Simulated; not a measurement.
# SiO2 (P3_121): Nb_Si, q = −1, part 2 of 2

Wanted: the geometry of Nb_Si at charge −1 in SiO2 (P3_121), and the states that it brings. We take a cell of 72 host atoms with 1 Si taken out and 1 Nb put in.

Plane-wave PAW DFT, r2SCAN; relaxation and single points of a defect supercell at fixed charge in a uniform background.

So far: The structure; Relaxing the atoms, r2SCAN.

**2. Relaxing the atoms, r2SCAN (continued)**

Level of this step: plane-wave PAW DFT, r2SCAN; relaxation of all atoms of a defect supercell at fixed charge in a uniform background; PAW set soft_1.

Step by step:

```
step  energy less that of the first step (eV)  largest force component (eV/Å)
   1                                   0.0000                         15.7006
   2                                  -7.7508                          5.6790
   3                                 -10.5243                          1.6717
   4                                 -11.3934                          0.8605
   5                                 -11.8934                          0.7527
   6                                 -12.0577                          0.8352
   7                                 -12.1654                          0.5209
   8                                 -12.2572                          0.2301
   9                                 -12.2703                          0.1443
  10                                 -12.2920                          0.0805
  11                                 -12.2948                          0.0202
  12                                 -12.2949                          0.0078
```

The atoms that moved most (Å, from the sites as typed, ahead of the random displacement, the mean shift of all atoms taken out):

```
atom      dx      dy      dz  length
  O4   0.205   0.364  -0.591   0.723
 O16   0.205   0.351   0.588   0.714
  O9   0.401  -0.422   0.059   0.585
 O14  -0.541   0.156  -0.063   0.567
 O40   0.333  -0.110  -0.216   0.412
 O34  -0.260   0.229   0.215   0.408
  O8   0.260  -0.101  -0.217   0.354
 O15  -0.208   0.163   0.199   0.331
```

The largest force component ends at 0.0078 eV/Å, within the tolerance of 0.02 eV/Å. The energy fell by 12.29 eV, counted from the randomly displaced start.

Neighbours of Nb10 at the end:

```
atom  distance (Å)
  O9         1.929
 O14         1.929
  O4         1.956
 O16         1.957
 Si2         3.139
Si12         3.143
Si30         3.306
Si38         3.311
 O45         3.364
 O32         3.366
```

**3. Levels and charges at this geometry**

Defect states can disperse in a cell of this size, so the energy is taken again at a 2×2×2 shifted mesh, on the relaxed structure. This run also reports how far each state near the gap is spread.

The sampling is now a 2×2×2 shifted mesh.

qm1.point/input.yaml reads:

```yaml
crystal:
  checkpoint: "../qm1.relax.run"
  host: checkpoint
total_charge: -1
basis:
  ecutwfc: 500
  xc_grid: 2
hamiltonian:
  xc: r2scan
  pseudopotentials: { kind: paw, paw: { folder: soft_1 } }
kpoints:
  mp_grid: { grid: [2, 2, 2], shift: [0.5, 0.5, 0.5] }
scf:
  occupations: { method: fermi_dirac, width: 0.01 }
  max_iter: 80
output:
  forces: true
  eigenvalues: true
  charged_corrections:
    epsilon: [2.49, 2.49, 2.52]
    static_epsilon: [4.64, 4.64, 4.86]
    defect_position: [0.265514, 0.265514, 0.5]
  eigenstates: { localisation: true }
  populations: true
  band_densities: [{ bands: [v1, v1] }, { bands: [c1, c1] }]
  write_density: true
  write_potential: true
  volumetric_format: npy
checkpoint:
  read: "../qm1.relax.run"
  write: "../qm1.point.run"
  compress: false
  write_wavefunctions: false
  write_every: 100000
```

Started as:

```sh
dft run input.yaml --threads 4 --pin off --max-ram 15073MiB --backend cpu --events-out ev --progress --plain --runs-dir out
```

Numbers of over 12 decimals in the logs are rounded to 6 here.

The program printed:

```text
[...]
crystal.checkpoint: the structure is that of <dir>, a `relax` run, at its step 12: its result, under r2scan at a charge of -1 e; 72 atoms read, 0 with a starting moment; crystal.structure_sha256 for this input is
[...]
Crystal: 72 atoms, lattice volume = 908.797 Å³
Basis set: ecut = 500 eV, 23025 PW (Γ), exchange–correlation on 144×144×160 points (8 copies of the dense FFT grid, shifted against one another)
Bands: 269, of which v1, the nominal top of the filled ones, is band 197 counted from 1 (196 counted from 0)
Symmetry: 1 space group operations
[...]
k-points: 4 of 8 (time reversal used)
[...]
Stability of the state it starts from, as read at its close in the unpolarized treatment: not read negative (Ritz values of 1 − χ₀K, real part plus size of imaginary part, from 0.94 to 1.4, by its mixing steps under no symmetry)
[...]
SCF iter   7: F=-46635.748347 eV  HF=-46635.748347 eV  |F-HF|=2.84e-9  |Δ(HF+E_count)|=  8.15e-10  Δρ=1.31e-6  dr2=1.39e-8  dr2_τ=1.41e-9  ethr=2.54e-11  ⟨swp⟩=13.2  Hψ=8034  notcnv=0
SCF 1 converged in 7 iterations: F = -46635.748347 eV  dr2 = 1.39e-8
[...]
SCF converged after 7 iterations
Free energy (F): -46635.748347 eV
[...]
Internal energy: -46635.748347 eV  (E = F + TS)
E sigma→0 (E₀):  -46635.748347 eV
Fermi energy:    8.361104 eV
[...]
--- Forces (eV/Å), atoms counted from 1 ---
  atom   1  Si    -0.00051036    -0.00105918    -0.00045863
  atom   2  Si    -0.04245056    -0.00755523    -0.02272969
  [... 1 atom left out ...]
  atom   4  O      0.03531240    -0.00883965     0.05850015
  [... 4 atoms left out ...]
  atom   9  O     -0.03895103     0.00350728     0.02327293
  atom  10  Nb     0.01666074     0.02002333    -0.00405657
  [... 1 atom left out ...]
  atom  12  Si     0.01561588    -0.04080547     0.01933929
  [... 1 atom left out ...]
  atom  14  O      0.01951111    -0.03272005    -0.02104758
  [... 1 atom left out ...]
  atom  16  O     -0.02818466     0.02822259    -0.05589248
  [... 13 atoms left out ...]
  atom  30  Si    -0.01588906     0.00871436     0.03427930
  [... 1 atom left out ...]
  atom  32  O     -0.00623417     0.01306900     0.00517624
  [... 12 atoms left out ...]
  atom  45  O      0.01438172     0.00089482    -0.00334960
  [... 27 atoms left out ...]
  max |Σ_I F_I| component: 4.96e-4 eV/Å
[...]
F Makov-Payne    = n/a  (the rows are of the electrons' constant alone; dft place-levels tells what screens the charge)
[...]
--- Band table (eV) ---
[...]
[... further k-points left out ...]
--- Löwdin populations: 72 sites ---
  site symbol       q [e]
     0     Si      2.2054
     1     Si      2.2485
  [... 1 atom left out ...]
     3      O      6.7458
  [... 4 atoms left out ...]
     8      O      6.7444
     9     Nb     11.9475
  [... 1 atom left out ...]
    11     Si      2.2478
  [... 1 atom left out ...]
    13      O      6.7447
  [... 1 atom left out ...]
    15      O      6.7465
  [... 13 atoms left out ...]
    29     Si      2.2465
  [... 1 atom left out ...]
    31      O      6.7910
  [... 12 atoms left out ...]
    44      O      6.7911
  [... 27 atoms left out ...]
  spilling = 0.013185 (of n_electrons = 394.000000)
--- Band densities, each state counted as filled ---
  window                                       electrons  max residual (eV)  cut levels
  bands: [v1, v1]                               2.000000             2.0e-9           0
  bands: [c1, c1]                               2.000000             1.5e-4           0
```

The job ended after 53 s (4 threads of Intel Xeon 6975P-C (Granite Rapids), shared host; peak memory 5.7 GiB).

Under r2SCAN at a 2×2×2 shifted mesh the largest force component on this structure is 0.06 eV/Å.

From eigenstates.tsv, first k-point; energies on the run's zero. The participation number counts the atoms that a state is spread over, of 72; bands count from 0.

```
spin  band  energy (eV)  occupation  participation  largest share on  share
both   191        2.216        2.00           17.4               O16   0.14
both   192        2.281        2.00           16.2                O4   0.15
both   193        2.363        2.00            9.8               O16   0.23
both   194        2.411        2.00            8.2               O14   0.25
both   195        2.433        2.00            9.3                O9   0.23
both   196        7.889        2.00            2.2              Nb10   0.66
both   197        8.839        0.00            2.2              Nb10   0.67
both   198        9.336        0.00            2.4              Nb10   0.64
both   199        9.407        0.00            2.3              Nb10   0.65
both   200        9.655        0.00           61.2               O70   0.03
both   201       10.361        0.00           48.3                O5   0.05
```

Under r2SCAN at the first k-point of a 2×2×2 shifted mesh, the highest filled state is spread over 2 of 72 atoms, and the lowest empty one, 0.95 eV above it, is spread over 2 of 72 atoms.

Löwdin populations of the atoms near the centre, and their excess over far atoms of the same element, which can also hold differences between inequivalent host sites (the log counts sites from 0):

```
atom  distance from the centre (Å)  electrons  excess
Nb10                          0.08     11.948       -
  O4                          1.93      6.746  -0.050
 O16                          1.94      6.746  -0.049
 O14                          1.96      6.745  -0.051
  O9                          1.96      6.744  -0.051
 Si2                          3.10      2.248   0.042
Si12                          3.11      2.248   0.041
 O45                          3.32      6.791  -0.005
```

Smooth density of the highest filled band in the ac plane at fractional y = 0.266, through the centre, with atoms of Si and O and Nb within 0.45 Å of it.

Values in Å⁻³, 13 rows by 16 columns, each cell a mean:
```
0.00 0.00 0.00 0.00 0.00 0.00 0.00 0.00 0.00 0.00 0.00 0.00 0.00 0.00 0.00 0.00
0.00 0.00 0.00 0.00 0.00 0.00 0.00 0.00 0.00 0.00 0.00 0.00 0.00 0.00 0.00 0.00
0.00 0.00 0.00 0.00 0.00 0.00 0.00 0.00 0.00 0.00 0.00 0.00 0.00 0.00 0.00 0.00
0.00 0.00 0.00 0.00 0.00 0.01 0.00 0.00 0.00 0.00 0.00 0.00 0.00 0.00 0.00 0.00
0.00 0.00 0.00 0.00 0.01 0.01 0.00 0.00 0.00 0.00 0.00 0.00 0.00 0.00 0.00 0.00
0.00 0.01 0.01 0.04 0.18 0.05 0.00 0.00 0.00 0.00 0.00 0.00 0.00 0.00 0.00 0.00
0.00 0.01 0.01 0.07 0.30 0.11 0.00 0.02 0.01 0.00 0.00 0.00 0.00 0.00 0.00 0.01
0.00 0.00 0.00 0.02 0.12 0.04 0.00 0.03 0.01 0.00 0.00 0.00 0.00 0.00 0.00 0.01
0.00 0.00 0.01 0.03 0.00 0.00 0.00 0.00 0.00 0.00 0.00 0.00 0.00 0.00 0.00 0.00
0.00 0.00 0.00 0.00 0.00 0.00 0.00 0.00 0.00 0.00 0.00 0.00 0.00 0.00 0.00 0.00
0.00 0.00 0.00 0.00 0.00 0.00 0.00 0.00 0.00 0.00 0.00 0.00 0.00 0.00 0.00 0.00
0.00 0.00 0.00 0.00 0.00 0.00 0.00 0.00 0.00 0.00 0.00 0.00 0.00 0.00 0.00 0.00
0.00 0.00 0.00 0.00 0.00 0.00 0.00 0.00 0.00 0.00 0.00 0.00 0.00 0.00 0.00 0.00
```
Columns run along a (9.8 Å), rows up along c (10.8 Å). Atoms in or near the plane, at fractional coordinates: Si at (0.27, 0.00), Si at (0.01, 0.32), O at (0.18, 0.34), O at (0.44, 0.45), Nb at (0.27, 0.50), Si at (0.00, 0.84), O at (0.14, 0.90), O at (0.43, 0.94), Si at (0.77, 0.01), Si at (0.52, 0.33), O at (0.95, 0.44), Si at (0.78, 0.49), Si at (0.50, 0.84), O at (0.93, 0.95).

Smooth density of the lowest empty band in the ac plane at fractional y = 0.266, through the centre, with atoms of Si and O and Nb within 0.45 Å of it.

Values in Å⁻³, 13 rows by 16 columns, each cell a mean:
```
0.00 0.00 0.00 0.00 0.00 0.00 0.00 0.00 0.00 0.00 0.00 0.00 0.00 0.00 0.00 0.00
0.00 0.00 0.00 0.00 0.00 0.00 0.00 0.00 0.00 0.00 0.00 0.00 0.00 0.00 0.00 0.00
0.00 0.00 0.00 0.00 0.00 0.00 0.00 0.00 0.00 0.00 0.00 0.00 0.00 0.00 0.00 0.00
0.00 0.00 0.00 0.00 0.00 0.00 0.00 0.00 0.00 0.00 0.00 0.00 0.00 0.00 0.00 0.00
0.00 0.00 0.01 0.03 0.02 0.00 0.00 0.00 0.00 0.00 0.00 0.00 0.00 0.00 0.00 0.00
0.00 0.00 0.02 0.30 0.33 0.21 0.05 0.00 0.00 0.00 0.00 0.00 0.00 0.00 0.00 0.00
0.00 0.00 0.06 0.28 0.43 0.35 0.04 0.04 0.02 0.00 0.00 0.00 0.00 0.00 0.00 0.00
0.00 0.00 0.02 0.05 0.32 0.25 0.02 0.06 0.01 0.00 0.00 0.00 0.00 0.00 0.00 0.00
0.00 0.02 0.06 0.04 0.01 0.01 0.00 0.02 0.01 0.00 0.00 0.00 0.00 0.00 0.00 0.00
0.00 0.00 0.00 0.01 0.00 0.00 0.00 0.00 0.00 0.00 0.00 0.00 0.00 0.00 0.00 0.00
0.00 0.00 0.00 0.00 0.00 0.00 0.00 0.00 0.00 0.00 0.00 0.00 0.00 0.00 0.00 0.00
0.00 0.00 0.00 0.00 0.00 0.00 0.00 0.00 0.00 0.00 0.00 0.00 0.00 0.00 0.00 0.00
0.00 0.00 0.00 0.00 0.00 0.00 0.00 0.00 0.00 0.00 0.00 0.00 0.00 0.00 0.00 0.00
```
Columns run along a (9.8 Å), rows up along c (10.8 Å). Atoms in or near the plane, at fractional coordinates: Si at (0.27, 0.00), Si at (0.01, 0.32), O at (0.18, 0.34), O at (0.44, 0.45), Nb at (0.27, 0.50), Si at (0.00, 0.84), O at (0.14, 0.90), O at (0.43, 0.94), Si at (0.77, 0.01), Si at (0.52, 0.33), O at (0.95, 0.44), Si at (0.78, 0.49), Si at (0.50, 0.84), O at (0.93, 0.95).

Electrostatic potential energy in the ac plane at fractional y = 0.266, through the centre, with atoms of Si and O and Nb within 0.45 Å of it. With pseudopotentials it is smooth inside the atoms' cores, unlike the true potential.

Values in eV, 13 rows by 16 columns, each cell a mean:
```
  2   5  -6 -19 -22 -16 -27 -17   4   5  -2 -16 -21 -15 -31 -25
-24 -16 -20  -9   5   6  -7 -20 -25 -14 -10  -3   6   6  -3 -22
-23 -13   5  10  10  10   5 -14 -25 -14   5   9  10   9   4 -17
  4   6   9  10  10  10   9   6  -2   2   9  10  10  10   9   6
 10  10   9   8   4   6  10  10  10   9   9   9   8   9   9  10
 10   9   4 -14 -23 -13   5  10  11  10   7  -1 -12  -7   6  10
  8   8  -1 -29 -33 -29  -9 -16   3   9   5 -17 -19 -25 -13  -9
 -6   2  -1 -13 -15  -5  -7 -25 -11   0   2  -8 -14  -8 -21 -28
-23 -22 -26 -28   3   9   7  -6 -29 -25  -2  -1   8   8   4 -19
-20 -11   2   3  10  10   8   2 -13  -8   5   9  10   9   6  -9
  6   7   9  10  10  10  10   9   7   8   9   9   9   9   9   8
 10   9   8   4   0   4   8  10  10   9   7   2  -3   3   8  10
 10   9   3 -20 -21 -19   3   9  10   8   2 -22 -19 -20  -3   4
```
Columns run along a (9.8 Å; values clipped at the 3rd and 97th percentile), rows up along c (10.8 Å). Atoms in or near the plane, at fractional coordinates: Si at (0.27, 0.00), Si at (0.01, 0.32), O at (0.18, 0.34), O at (0.44, 0.45), Nb at (0.27, 0.50), Si at (0.00, 0.84), O at (0.14, 0.90), O at (0.43, 0.94), Si at (0.77, 0.01), Si at (0.52, 0.33), O at (0.95, 0.44), Si at (0.78, 0.49), Si at (0.50, 0.84), O at (0.93, 0.95).

**4. Results**

```
charge                                                                 : −1
total moment                                                           : none, the run has no spin polarisation
energy over the lowest state of this charge, uncorrected               : 0.72 eV
energy gained in the first finished relaxation of this state as set up : 12.29 eV, from the randomly displaced start
largest displacement from the ideal sites                              : 0.72 Å
neighbours of Nb10                                                     : O 1.93, O 1.93, O 1.96, O 1.96, Si 3.14, Si 3.14 Å
move of Nb10 off its site                                              : 0.08 Å
highest filled state at the first k-point                              : spread over 2 of 72 atoms
lowest empty state at the first k-point                                : 0.95 eV above it, spread over 2 of 72 atoms
```

**Reading.** At charge −1 the cell relaxes by 12.29 eV from its start (a figure that depends in part on that start) in its first finished relaxation; after the last one (r2SCAN) atoms stand up to 0.72 Å from the ideal sites; at the first k-point the highest filled state is spread over 2 of 72 atoms and the lowest empty one lies 0.95 eV above it. Another run of this charge, with another spin or start, lies 0.72 eV lower under r2SCAN at a 2×2×2 shifted mesh, so this is not the ground state. The energy fell by 12.295 eV from the randomly displaced start; against the sites as typed, O4 ends farthest off, by 0.72 Å, once the mean shift is taken out. Keep in mind: r2SCAN makes the gap too small and tends to spread out bound carriers.

[Logs are printed without paths, hosts, clocks, repeated set-up lines and the standing remarks that a program may print on its own settings, such as how far it seeks lower states.]

[Hosts, paths, dates, database ids (printed as entryN), source tags and the programs' standing remarks are cut or masked in the printed files.]

[A defect's name tells the site on which it was built; relaxed atoms can leave that site.]

[For some hosts the program warned that the k-mesh of the response run may be too coarse for force constants and the static dielectric constant; such warnings are not shown here.]
